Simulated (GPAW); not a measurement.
# Bands by layer and vacuum level of monolayer Nb2CS2, part 2 of 3

Aim: the bands that angle-resolved photoemission would see on monolayer Nb2CS2, and the vacuum level.

GPAW 26.7.0; DFT, LDA, PAW datasets of GPAW, plane waves, scalar-relativistic.

So far, work function, upper face (eV): step 3 (relaxation) 6.13.

## 4. Bands by layer

The main run: bands along the zone's path, the DOS and the planar potential.

run.py reads:

```python
import json
import numpy as np
from ase import Atoms
from ase.parallel import paropen
from gpaw import GPAW, PW, FermiDirac, Mixer, MixerDif, setup_paths

atoms = Atoms(['S', 'Nb', 'C', 'Nb', 'S'],
              cell=[[3.274, 0.0, 0.0], [-1.637, 2.835367, 0.0], [0.0, 0.0, 20.262767]],
              scaled_positions=[[0.333333, 0.666667, 0.636574], [0.0, -0.0, 0.557086], [0.666667, 0.333333, 0.5], [0.333333, 0.666667, 0.442914], [0.0, -0.0, 0.363426]],
              pbc=(True, True, True))
params = dict(mode=PW(500),
              xc='LDA',
              kpts={'size': (12, 12, 1), 'gamma': True},
              occupations=FermiDirac(0.02),
              nbands=-8,
              maxiter=200,
              txt='gs.txt',
              mixer=Mixer(0.05, 8, 80))
atoms.calc = calc = GPAW(**params)
atoms.get_potential_energy()
ef = calc.get_fermi_level()
nk, ns = len(calc.get_ibz_k_points()), calc.get_number_of_spins()
out = dict(free=atoms.get_potential_energy(force_consistent=True), ef=ef, nel=calc.get_number_of_electrons(), cell=atoms.cell[:], frac=atoms.get_scaled_positions(wrap=False),
           eig=[[calc.get_eigenvalues(k, s) for k in range(nk)] for s in range(ns)], forces=atoms.get_forces(apply_constraint=False))
out['v'] = calc.get_electrostatic_potential().mean(axis=(0, 1))
out['site_potential'] = calc.get_atomic_electrostatic_potentials()
dos = calc.dos(shift_fermi_level=False)
e = ef + np.arange(-30, 12, 0.05)
out['e'], out['dos'] = e - ef, dos.raw_dos(e, width=0.12)
kpts = [[0.333333, 0.333333, 0.0], [0.316667, 0.316667, 0.0], [0.3, 0.3, 0.0], [0.283333, 0.283333, 0.0], ..., [0.35, 0.3, 0.0]]  # list cut here
bands = calc.fixed_density(kpts=kpts, symmetry='off', txt='bands.txt', convergence={'bands': -2})
out['band_e'] = [[bands.get_eigenvalues(k, s) for k in range(len(kpts))] for s in range(ns)]
bands.write('bands.gpw', mode='all')
with paropen('out.json', 'w') as f:
    json.dump(out, f, default=lambda a: a.tolist())
```

Launch:

```bash
OMP_NUM_THREADS=1 mpirun -n 4 gpaw python run.py > run.log
```

The job ended after 1.8 min (4 MPI ranks of Arm Neoverse V2, shared host; 7.3 min of CPU time).

Numbers from this step:

```
free energy               : -47.21 eV
Fermi energy              : 0.3228 eV
work function, upper face : 5.834 eV
work function, lower face : 5.834 eV
DOS at the Fermi level    : 2.492 states/eV/cell
```

A(k,E), total over k along the path and E. Zero: Fermi level.

Ten even steps from '0' (0.03 eV⁻¹) to '9' (5.73 eV⁻¹), each cell a mean:
```
553223566432113335554455421355
013555444312321332123312233210
011000222355555332244554544300
210000012101111012332100001342
631000000220002333210000000016
024431001235554210000000000021
000134553223432000000000000200
000000012212432210000000012000
000000002354245444222222210000
000000243553444445664322100000
000135434434543443335666652000
123432553221012123311111244421
975554113442113421121000012579
566410132101210022102433334565
011344520000000013444466677410
455556332233333223576433321454
643333432232223322211232222236
233322233100000023220000001132
000000001210001210012100002200
000000000012221000000122221000
000000000000000000000000000000
000000000000000000000000000000
```
Columns: k along the path (Å⁻¹) from 0 to 3.03; rows upwards: E (eV) from -7.7 to 2.75.

A(k,E), top over k along the path and E. Zero: Fermi level.

Ten even steps from '_' (0.01 eV⁻¹) to '@' (2.38 eV⁻¹), each cell a mean:
```
====::....::==++==--::..__..::::--======--::----::....::--==
____::----==------::..........::::......::::......::::..____
__....______..::..::--========::::::::::--------------..____
....____________::..____..______..::::::..____________::--..
==::______________..::______::::::::..__________________..==
__..----::..____..::--==++++--::..______________________..__
______..::------::..::------::________________________..____
______________..........::::..::..________________....______
________________::--==--..--====----::::::::::::::..________
____________::==--====------==--==++**++==--::::..__________
______..--++==--====--==++==--====------++****##**++::______
..::--==----++++--..::..__..::..::--::..........::==++==::..
@@##++++++==....::==--::....--==::....::..__________::++##@@
--++++--..__..::::..__..::..____::::..__::--::::::::--====--
____....::::--..__________________::----::--======++==::..__
====----====::......................::++==--..........::====
==--::::::::::..........__............__..::------::::::::==
..........____....______________........______________......
__________________....________....______....________....____
______________________........______________........________
____________________________________________________________
____________________________________________________________
```
Columns: k along the path (Å⁻¹) from 0 to 3.03; rows upwards: E (eV) from -7.7 to 2.75.

A(k,E), middle over k along the path and E. Zero: Fermi level.

Ten even steps from '_' (0.01 eV⁻¹) to '@' (2.11 eV⁻¹), each cell a mean:
```
++==--::::--++**++--==::..::==::--==========####**::::--++++
__..==**++++======--..--==--..----::..::--==::::::====::..__
__::::______::::::--++++++++++----::--====****++**++**==..__
::::__________..::..__......____..::--==--..________..==**--
%%==..____________::::______::--------..________________::%%
__--++++--..____..::::--------::..______________________::..
______..--==++++--::::------::________________________::____
______________..::::..--**--..::..________________..::______
________________....--++::==++------................________
______________....----::::::--::::::----::......____________
________..::....::::..::::::..::::......::::::::::..________
____........::::......______..........____________........__
==--::......__..::--::______::::::..__::..__________..::--==
****++--..__..::::______________......__::--====------==++**
__..::==****++--..______________..::----++**####%%@@@@++..__
::==++++++++====++++++**##**++++++++##@@##**++++++--::====::
%%++--::--++**==--==++++==++++======--........__......::==%%
--========----++==..__________..--====--..____________..==--
________________..--::______::--::____..--::________::--____
____________________..------::____________::--------..______
____________________________________________________________
____________________________________________________________
```
Columns: k along the path (Å⁻¹) from 0 to 3.03; rows upwards: E (eV) from -7.7 to 2.75.

Peaks of A(k,E) at the labelled points: for each region the eleven nearest the zero at most, each over 6 % of that point's highest, and the highest may be left out; weight and spread sum the levels within three half widths or 0.3 eV, so near peaks share levels. Peaks of the spectral function, the first 40 of 73 rows:

| point | weight on | E (eV) | A (1/eV) | weight near the peak | rms spread of levels (eV) |
| --- | --- | --- | --- | --- | --- |
| K | total | -5.26 | 6.787 | 2 | 0 |
| K | total | -4.86 | 5.798 | 2 | 0.044 |
| K | total | -3.62 | 4.412 | 3 | 0.123 |
| K | total | -3.36 | 8.444 | 5 | 0.159 |
| K | total | -3.2 | 8.259 | 4 | 0.087 |
| K | total | 0.74 | 9.58 | 3 | 0.001 |
| K | total | 2.6 | 6.574 | 2 | 0 |
| K | top | -5.26 | 1.19 | 0.315 | 0 |
| K | top | -4.86 | 2.523 | 0.911 | 0.044 |
| K | top | -3.34 | 3.366 | 1.867 | 0.132 |
| K | top | -3.2 | 3.554 | 1.691 | 0.086 |
| K | top | 0.74 | 2.568 | 0.803 | 0.001 |
| K | top | 2.6 | 2.095 | 0.635 | 0 |
| K | middle | -5.26 | 4.407 | 1.37 | 0 |
| K | middle | -4.88 | 0.755 | 0.178 | 0.043 |
| K | middle | -3.62 | 2.286 | 1.053 | 0.127 |
| K | middle | -3.36 | 1.741 | 1.266 | 0.17 |
| K | middle | 0.74 | 4.445 | 1.394 | 0.001 |
| K | middle | 2.6 | 2.384 | 0.73 | 0 |
| Γ | total | -6.5 | 3.217 | 1 | 0 |
| Γ | total | -4.82 | 6.376 | 2 | 0 |
| Γ | total | -3.52 | 3.275 | 1 | 0 |
| Γ | total | -2.1 | 6.959 | 3 | 0.111 |
| Γ | total | -1.88 | 4.33 | 3 | 0.111 |
| Γ | total | -0.94 | 6.594 | 2 | 0 |
| Γ | total | -0.04 | 9.567 | 3 | 0.01 |
| Γ | total | 1.5 | 6.5 | 2 | 0 |
| Γ | total | 2.14 | 3.391 | 1 | 0 |
| Γ | top | -6.5 | 0.851 | 0.265 | 0 |
| Γ | top | -4.82 | 0.97 | 0.301 | 0 |
| Γ | top | -3.52 | 1.44 | 0.445 | 0 |
| Γ | top | -2.1 | 2.894 | 1.235 | 0.11 |
| Γ | top | -1.88 | 1.728 | 1.235 | 0.11 |
| Γ | top | -0.94 | 1.585 | 0.471 | 0 |
| Γ | top | -0.04 | 3.606 | 1.132 | 0.009 |
| Γ | top | 1.5 | 2.09 | 0.644 | 0 |
| Γ | top | 2.14 | 0.802 | 0.229 | 0 |
| Γ | middle | -6.5 | 1.516 | 0.471 | 0 |
| Γ | middle | -4.82 | 4.436 | 1.399 | 0 |
| Γ | middle | -3.52 | 0.395 | 0.111 | 0 |

The planar mean, electrostatic potential oscillates, so the rows of the table below give means over windows of 1.64 Å about each position, cut where the curve ends. Its maxima inside the range that stand out by 2 % of the span (Å: eV): 8.1: -5.18, 9.7: -8.97, 10.5: -8.97, 12.2: -5.18. Its minima: 7.3: -17.1, 9.0: -21.3, 10.1: -12.1, 11.3: -21.3, 12.9: -17.1.

From the Fermi level. Table of planar mean, electrostatic potential by z; means over each step:

| z (Å) | planar mean, electrostatic potential (eV) |
| --- | --- |
| 0.82 | 5.83 |
| 2.46 | 5.83 |
| 4.10 | 5.83 |
| 5.74 | 5.10 |
| 7.38 | -8.46 |
| 9.02 | -14.2 |
| 10.66 | -13.8 |
| 12.30 | -11.3 |
| 13.94 | 1.64 |
| 15.58 | 5.81 |
| 17.22 | 5.83 |
| 18.86 | 5.83 |

The DOS has structure finer than the step of the table below, so its rows give means over 0.5 eV, whole bins alone (the curve runs from -15 to 2.6 eV). Peaks (eV: height): -12.40: 4.87, -11.00: 4.51, -5.20: 4.67, -4.50: 7.29, -3.00: 4.12, -2.10: 5.22, 2.10: 5.19.

The DOS by E, zero at the Fermi level; means over each step:

| E (eV) | DOS (states/eV/cell) |
| --- | --- |
| -14.5 | 0 |
| -14.0 | 0.0713 |
| -13.5 | 0.717 |
| -13.0 | 1.72 |
| -12.5 | 3.83 |
| -12.0 | 1.66 |
| -11.5 | 0.0794 |
| -11.0 | 3.26 |
| -10.5 | 0.664 |
| -10.0 | 0 |
| -9.5 | 0 |
| -9.0 | 0 |
| -8.5 | 0 |
| -8.0 | 0 |
| -7.5 | 0 |
| -7.0 | 0.0177 |
| -6.5 | 0.786 |
| -6.0 | 1.52 |
| -5.5 | 2.44 |
| -5.0 | 3.58 |
| -4.5 | 6.17 |
| -4.0 | 4.24 |
| -3.5 | 3.39 |
| -3.0 | 3.63 |
| -2.5 | 4.39 |
| -2.0 | 4.16 |
| -1.5 | 2.05 |
| -1.0 | 1.68 |
| -0.5 | 1.46 |
| 0.0 | 1.60 |
| 0.5 | 1.38 |
| 1.0 | 1.61 |
| 1.5 | 2.83 |
| 2.0 | 4.53 |

Electrostatic potential energy averaged over the atom's compensation charge by atom:

| atom | electrostatic potential energy averaged over the atom's compensation charge (eV) |
| --- | --- |
| S1 | -186 |
| Nb2 | -97 |
| C3 | -138 |
| Nb4 | -97 |
| S5 | -186 |

States with weight above 0.08 nearest the zero at K of the zone, within the window kept, -6.7 to 2.8 eV (levels that the program groups as degenerate share a row):

| E (eV) | weight, total | weight, top | weight, middle |
| --- | --- | --- | --- |
| -5.26 | 2.00 | 0.32 | 1.37 |
| -4.90 | 1.00 | 0.46 | 0.07 |
| -4.81 | 1.00 | 0.45 | 0.11 |
| -3.62 | 1.00 | 0.18 | 0.65 |
| -3.36 | 2.00 | 0.80 | 0.41 |
| -3.19 | 2.00 | 0.89 | 0.21 |
| 0.74 | 1.00 | 0.33 | 0.35 |
| 0.74 | 2.00 | 0.48 | 1.04 |
| 2.61 | 2.00 | 0.64 | 0.73 |

States with weight above 0.08 nearest the zero at Γ of the zone, within the window kept, -6.7 to 2.8 eV (levels that the program groups as degenerate share a row):

| E (eV) | weight, total | weight, top | weight, middle |
| --- | --- | --- | --- |
| -6.50 | 1.00 | 0.27 | 0.47 |
| -4.83 | 2.00 | 0.30 | 1.40 |
| -3.51 | 1.00 | 0.45 | 0.11 |
| -2.10 | 2.00 | 0.84 | 0.32 |
| -1.87 | 1.00 | 0.40 | 0.21 |
| -0.94 | 2.00 | 0.47 | 1.06 |
| -0.06 | 1.00 | 0.30 | 0.40 |
| -0.04 | 2.00 | 0.83 | 0.34 |
| 1.50 | 2.00 | 0.64 | 0.71 |
| 2.15 | 1.00 | 0.23 | 0.54 |

States with weight above 0.08 nearest the zero at M of the zone, within the window kept, -6.7 to 2.8 eV (levels that the program groups as degenerate share a row):

| E (eV) | weight, total | weight, top | weight, middle |
| --- | --- | --- | --- |
| -3.97 | 1.00 | 0.19 | 0.62 |
| -3.84 | 1.00 | 0.33 | 0.35 |
| -2.35 | 1.00 | 0.47 | 0.07 |
| -2.20 | 1.00 | 0.41 | 0.19 |
| -1.99 | 1.00 | 0.40 | 0.20 |
| -1.29 | 1.00 | 0.39 | 0.22 |
| 1.61 | 1.00 | 0.30 | 0.41 |
| 1.81 | 1.00 | 0.25 | 0.50 |
| 2.54 | 1.00 | 0.29 | 0.42 |
| 2.66 | 1.00 | 0.22 | 0.57 |

The largest force component on a free atom is 0.237 eV/Å, so the geometry isn't quite at rest for these settings. The work function differs by 0.30 eV from that of the relaxation's coarser mesh, a measure of the mesh error.

## 5. Core holes

System of this step: Nb2CS2. The cell holds 20 atoms: 8 S, 8 Nb and 4 C. Cell: a = 6.548 Å, b = 6.548 Å, c = 20.263 Å, α = 90.0°, β = 90.0°, γ = 120.0°. It derives from Nb2CS2. How the cell was made: sheets cut from a layered crystal; 1 sheet. Regions: L1, 4 atoms (4 S); L2, 4 atoms (4 Nb); L3, 4 atoms (4 C); in, 4 atoms (4 Nb); rest, 4 atoms (4 S). Vacuum lies along c.

One site of each element is chosen, so the run gives levels and no shifts between sites. Each chosen atom gets a core hole in a self-consistent pass of its own, in a cell repeated 2×2×1 to part the hole from its images.

run.py reads:

```python
import json
import numpy as np
from ase import Atoms
from ase.parallel import paropen
from gpaw import GPAW, PW, FermiDirac, Mixer, MixerDif, setup_paths

setup_paths.insert(0, '.')
atoms = Atoms(['S', 'S', 'S', 'S', 'Nb', 'Nb', 'Nb', 'Nb', 'C', 'C', 'C', 'C', 'Nb', 'Nb', 'Nb', 'Nb', 'S', 'S', 'S', 'S'],
              cell=[[6.548, 0.0, 0.0], [-3.274, 5.670734, 0.0], [0.0, 0.0, 20.262767]],
              scaled_positions=[[0.166667, 0.333333, 0.636574], [0.166667, 0.833333, 0.636574], [0.666667, 0.333333, 0.636574], [0.666667, 0.833333, 0.636574], [0.0, -0.0, 0.557086], [0.0, 0.5, 0.557086], [0.5, -0.0, 0.557086], [0.5, 0.5, 0.557086], [0.333333, 0.166667, 0.5], [0.333333, 0.666667, 0.5], [0.833333, 0.166667, 0.5], [0.833333, 0.666667, 0.5], [0.166666, 0.333333, 0.442914], [0.166666, 0.833333, 0.442914], [0.666666, 0.333333, 0.442914], [0.666666, 0.833333, 0.442914], [0.0, -0.0, 0.363426], [0.0, 0.5, 0.363426], [0.5, -0.0, 0.363426], [0.5, 0.5, 0.363426]],
              pbc=(True, True, True))
params = dict(mode=PW(500),
              xc='LDA',
              kpts={'size': (6, 6, 1), 'gamma': True},
              occupations=FermiDirac(0.02),
              nbands=-8,
              maxiter=200,
              txt='gs.txt',
              mixer=Mixer(0.05, 8, 80))
atoms.calc = calc = GPAW(**params)
atoms.get_potential_energy()
ef = calc.get_fermi_level()
nk, ns = len(calc.get_ibz_k_points()), calc.get_number_of_spins()
out = dict(free=atoms.get_potential_energy(force_consistent=True), ef=ef, nel=calc.get_number_of_electrons(), cell=atoms.cell[:], frac=atoms.get_scaled_positions(wrap=False),
           eig=[[calc.get_eigenvalues(k, s) for k in range(nk)] for s in range(ns)], forces=atoms.get_forces(apply_constraint=False))
out['v'] = calc.get_electrostatic_potential().mean(axis=(0, 1))
out['site_potential'] = calc.get_atomic_electrostatic_potentials()
e0 = out['free'] + calc.get_reference_energy()
out['levels'] = {}
for i in [0, 4, 8]:
    hole = atoms.copy()
    hole.calc = GPAW(**{**params, 'charge': -1, 'txt': f'hole{i}.txt', 'setups': {**params.get('setups', {}), i: 'hole' + params.get('setups', {}).get(atoms[i].symbol, '')}})
    out['levels'][i] = hole.get_potential_energy(force_consistent=True) + hole.calc.get_reference_energy() - e0
    with paropen('out.json', 'w') as f:
        json.dump(out, f, default=lambda a: a.tolist())
```

Launch:

```bash
gpaw-setup -f LDA S > setup.log
gpaw-setup -f LDA Nb > setup.log
gpaw-setup -f LDA C > setup.log
gpaw-setup -f LDA --core-hole=3d,1.0 --name=hole Nb > setup.log
gpaw-setup -f LDA --core-hole=2p,1.0 --name=hole S > setup.log
gpaw-setup -f LDA --core-hole=1s,1.0 --name=hole C > setup.log
OMP_NUM_THREADS=1 mpirun -n 4 gpaw python run.py > run.log
```

It took 34 min on 4 MPI ranks.

This step gave:

* free energy: -188.8583 eV
* Fermi energy: 0.3227 eV
* work function, upper face: 5.835 eV
* work function, lower face: 5.835 eV

Levels are total-energy differences with one electron taken from the core. The electron goes to the Fermi level, so the difference is a binding energy from E_F. The hole's nearest image is 6.5 Å away, and the holes carry no spin, so absolute levels are rough.

| atom | region | shell | level (eV) | shift (eV) | j lines (eV) | doubts |
| --- | --- | --- | --- | --- | --- | --- |
| S1 | layer 1 | 2p | 161.95 | - | - | - |
| Nb5 | layer 2 | 3d | 203.29 | - | - | - |
| C9 | layer 3 | 1s | 286.00 | - | - | - |

Levels of p, d and f shells are means over their two j lines, weighted by degeneracy; the splitting comes from the atom's own solve. 

[end of part 2 of 3]

[Logs are printed without paths, hosts, clocks, repeated set-up lines and the standing remarks that a program may print on its own settings, such as how far it seeks lower states.]

[Hosts, paths, dates, database ids (printed as entryN), source tags and the programs' standing remarks are cut or masked in the printed files.]

[Maps of the electrostatic potential energy from the unnamed code leave out the sawtooth potential of an applied field or a dipole correction, so their vacuum need not be flat; work functions include it.]
